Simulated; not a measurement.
# CrTe2: which magnetic order is lowest, part 2 of 2

Wanted: the moments of CrTe2 and the energy of each order that was tried.

Plane-wave spin-polarised DFT; first run at PBEsol with U = 3.5 eV on Cr d; each input names its own settings.

So far, largest site moment (μB): step 2 (start 1: ferro +) 3.34; step 3 (start 2: antiferro q=(0,1/2,1/2) +−) 3.30; step 4 (start 3: antiferro q=(0,0,1/2) +−) 3.40; step 5 (run 4 (antiferro q=(0,1/2,0) +−)) 3.32.

In doubt: couplings from runs with rigid moments are approximate, which bears on exchange couplings and what follows from them.

## 6. Order 5, typed as ferro +

Level of this step: PBEsol with U = 3.5 eV on Cr d; plane-wave spin-polarised DFT, collinear, default PAW files, self-consistent single point.

The same order again, its shells started from the orbital state of the lowest run.

The input, input.yaml:

```yaml
crystal:
  lattice:
    - [3.8632595901, 0.0, 0.0]
    - [-1.9316297951, 3.3456809465, 0.0]
    - [0.0, 0.0, 6.1995532122]
  atoms:
    - { symbol: Cr, position: [0.0, 0.0, 0.5], spin: 3.0 }
    - { symbol: Te, position: [0.33333333, 0.66666667, 0.25212453] }
    - { symbol: Te, position: [0.66666667, 0.33333333, 0.74787547] }
magnetization:
  spin_polarized: true
kpoints:
  mp_grid: { grid: [10, 10, 6] }
hamiltonian:
  xc: pbesol
  hubbard:
    occupation_matrices:
      a0_more:
        matrix:
          - [0.9774, 0.0, 0.0, 0.0, 0.0]
          - [0.0, 0.7876, 0.0, 0.0, 0.1267]
          - [0.0, 0.0, 0.7876, 0.1267, 0.0]
          - [0.0, 0.0, 0.1267, 0.8933, 0.0]
          - [0.0, 0.1267, 0.0, 0.0, 0.8933]
      a0_less:
        matrix:
          - [0.049, 0.0, 0.0, 0.0, 0.0]
          - [0.0, 0.1685, 0.0, 0.0, -0.0814]
          - [0.0, 0.0, 0.1685, -0.0814, 0.0]
          - [0.0, 0.0, -0.0814, 0.1096, 0.0]
          - [0.0, -0.0814, 0.0, 0.0, 0.1096]
    sites:
      - { site: 0, l: d, u_eff: 3.5, starting_ns: [{ spin: up, occupation_matrix: a0_more }, { spin: down, occupation_matrix: a0_less }] }
scf:
  occupations: { method: fermi_dirac, width: 0.05 }
  lower_state_search: "off"
checkpoint:
  write: ground.run
  compress: false
  write_wavefunctions: false
  write_every: 100000
```

Launch:

```sh
$ dft run input.yaml --threads 2 --pin off --max-ram 5120MiB --backend cpu --events-out ev --progress --plain --runs-dir out
```

Numbers of over 12 decimals in the logs are rounded to 6 here.

Log:

```text
[...]
Crystal: 3 atoms, lattice volume = 80.131 Å³
Basis set: ecut = 420 eV, 1557 PW (Γ)
Bands: 30, of which v1, the nominal top of the filled ones, is band 23 counted from 1 (22 counted from 0)
Symmetry: 12 space group operations
[...]
k-points: 72 of 600
[...]
Starting moments: Σ|m| = 3 μB on 1 of 3 sites
[...]
Free energy (F): -17150.479533 eV
[...]
Internal energy: -17150.468216 eV  (E = F + TS)
E sigma→0 (E₀):  -17150.473875 eV
Entropy (-TS):   -0.011317 eV (-3.772 meV/atom)
Fermi energy:    9.465294 eV
[...]
--- Specified on-site occupations, and those of the state reported ---
  electrons in the specified blocks: 4.9444 specified, 4.9512 found
[...]
Occupation matrices written to <dir>
[key lines of the parts left out:]
SCF converged after 13 iterations
Magnetization: 2.8236 μB (24.4118 up, 21.5882 down)
```

Run time: 9.2 s. Hardware: 2 threads of Arm Neoverse V2, shared host; peak memory 0.57 GiB; 18 s of CPU time.

The run ends ferromagnetic, with moments up to 3.34 μB.

It ends on the same state as the earlier run of this order.

## 7. Order 6, typed as antiferro q=(0,1/2,1/2) +−

The same order again, its shells started from the orbital state of the lowest run.

input.yaml, as its differences from that of step 6:

```diff
@@ -3,8 +3,11 @@
     - [3.8632595901, 0.0, 0.0]
-    - [-1.9316297951, 3.3456809465, 0.0]
-    - [0.0, 0.0, 6.1995532122]
+    - [-3.8632595902, 6.691361893, 0.0]
+    - [-1.9316297951, 3.3456809465, 6.1995532122]
   atoms:
-    - { symbol: Cr, position: [0.0, 0.0, 0.5], spin: 3.0 }
-    - { symbol: Te, position: [0.33333333, 0.66666667, 0.25212453] }
-    - { symbol: Te, position: [0.66666667, 0.33333333, 0.74787547] }
+    - { symbol: Cr, position: [0.0, 0.75, 0.5], spin: 3.0 }
+    - { symbol: Cr, position: [0.0, 0.25, 0.5], spin: -3.0 }
+    - { symbol: Te, position: [0.33333333, 0.20727107, 0.25212453] }
+    - { symbol: Te, position: [0.33333333, 0.70727107, 0.25212453] }
+    - { symbol: Te, position: [0.66666667, 0.79272893, 0.74787547] }
+    - { symbol: Te, position: [0.66666667, 0.29272893, 0.74787547] }
 magnetization:
@@ -12,3 +15,3 @@
 kpoints:
-  mp_grid: { grid: [10, 10, 6] }
+  mp_grid: { grid: [10, 5, 10] }
 hamiltonian:
@@ -33,2 +36,3 @@
       - { site: 0, l: d, u_eff: 3.5, starting_ns: [{ spin: up, occupation_matrix: a0_more }, { spin: down, occupation_matrix: a0_less }] }
+      - { site: 1, l: d, u_eff: 3.5, starting_ns: [{ spin: up, occupation_matrix: a0_less }, { spin: down, occupation_matrix: a0_more }] }
 scf:
```

Log:

```text
[...]
Crystal: 6 atoms, lattice volume = 160.261 Å³
Basis set: ecut = 420 eV, 3105 PW (Γ)
Bands: 59, of which v1, the nominal top of the filled ones, is band 46 counted from 1 (45 counted from 0)
Symmetry: 4 space group operations
[...]
k-points: 141 of 500
[...]
Starting moments: Σ|m| = 6 μB on 2 of 6 sites
[...]
Free energy (F): -34300.777693 eV
[...]
Internal energy: -34300.755283 eV  (E = F + TS)
E sigma→0 (E₀):  -34300.766488 eV
Entropy (-TS):   -0.022410 eV (-3.735 meV/atom)
Fermi energy:    9.488879 eV
[...]
--- Specified on-site occupations, and those of the state reported ---
  electrons in the specified blocks: 9.8888 specified, 9.8829 found
[...]
Occupation matrices written to <dir>
[key lines of the parts left out:]
SCF converged after 13 iterations
Magnetization: 0.0000 μB (46.0000 up, 46.0000 down)
```

It took 38 s on 2 threads; peak memory 1.9 GiB.

The run ends antiferromagnetic, with moments up to 3.30 μB, 30.2 meV an atom above the first run in free energy.

It ends on the same state as the earlier run of this order.

## 8. Ranking

Lowest of the starts tried; no proof of the ground state. Ranking, by row:

```
               typed order        final state  order kept  energy over the lowest (meV an atom)  energy (meV a magnetic atom)  largest moment (μB)  net moment (μB a cell)  atoms
  antiferro q=(0,0,1/2) +-  antiferromagnetic         yes                                     0                             0                  3.4                       0      6
                   ferro +      ferromagnetic         yes                                 9.505                         28.52                3.339                   2.824      3
  antiferro q=(0,1/2,0) +-  antiferromagnetic         yes                                 36.43                         109.3                3.318                       0      6
antiferro q=(0,1/2,1/2) +-  antiferromagnetic         yes                                 39.73                         119.2                3.299                       0      6
```

## 9. Against a Heisenberg model

Couplings from a run on the lowest state (rigid moments), the nearest shells, then any above a tenth of the largest J:

```
 pair  distance (Å)  mean J (meV)  range within the shell (meV)
Cr–Cr          3.86          7.47                             0
Cr–Cr          6.20         0.779                             0
Cr–Cr          6.69          1.12                             0
Cr–Cr          7.30       -0.0644                             0
Cr–Cr          7.73        -0.933                             0
Cr–Cr          9.12        -0.938                           1.7
Cr–Cr          9.91        -0.109                             0
Cr–Cr         10.22        -0.344                             0
```

With E = −Σ J e·e over ordered pairs, summed pair by pair out to 11.59 Å, the orders cost (meV a magnetic atom):

| typed order | self-consistent | from the couplings |
| --- | --- | --- |
| antiferro q=(0,0,1/2) +- | 0.0 | 0.0 |
| ferro + | 28.5 | 23.6 |
| antiferro q=(0,1/2,0) +- | 109.3 | 70.5 |
| antiferro q=(0,1/2,1/2) +- | 119.2 | 79.0 |

## 10. Outcome

| Item | Value |
| --- | --- |
| lowest state found | antiferromagnetic (typed antiferro q=(0,0,1/2) +−) |
| largest site moment in that state | 3.40 μB |
| net moment a cell in that state | 0 μB |
| next state | ferromagnetic, 28.5 meV a magnetic atom higher |

**Reading.** Of the runs that finished, the antiferromagnetic state from the start «antiferro q=(0,0,1/2) +−» lies lowest, with moments up to 3.40 μB, 29 meV a magnetic atom below the next, a ferromagnetic state. The moments on Cr change by no more than 3 % between the orders, so they keep their size. The couplings rank the orders as the self-consistent runs do; the largest miss is 40.2 meV, on an order at 119 meV.

To bear in mind: The k meshes of the cells are not all equivalent, which blurs small differences. Only free energies at a smearing of 0.05 eV are compared; with states at the Fermi level the differences shift at zero width. Only 4 distinct end states were reached, which is no proof of the ground state: further patterns and wavevectors are not in the ranking. The cell is a computed entry of a database, at its computed volume; whether it is the phase that this substance takes at low temperature was not checked, so the results belong to this structure alone. The program's own search for lower states was off in the run that this rests on. This state has no gap, for one spin at least. Whether the real crystal is a metal was not checked: correlation or a distortion that this level or cell lacks can open a gap in such compounds, and a U can create order in a metal.

[Logs and program files are shortened in this print: banners, set-up blocks, solver, clock and traceback lines can be left out without a mark of their own.]

[Logs are printed without paths, hosts, clocks, repeated set-up lines and the standing remarks that a program may print on its own settings, such as how far it seeks lower states.]

[Hosts, paths, dates, database ids (printed as entryN), source tags and the programs' standing remarks are cut or masked in the printed files.]

[Where a cell is said to come from a database of computed structures, the database is the Materials Project.]
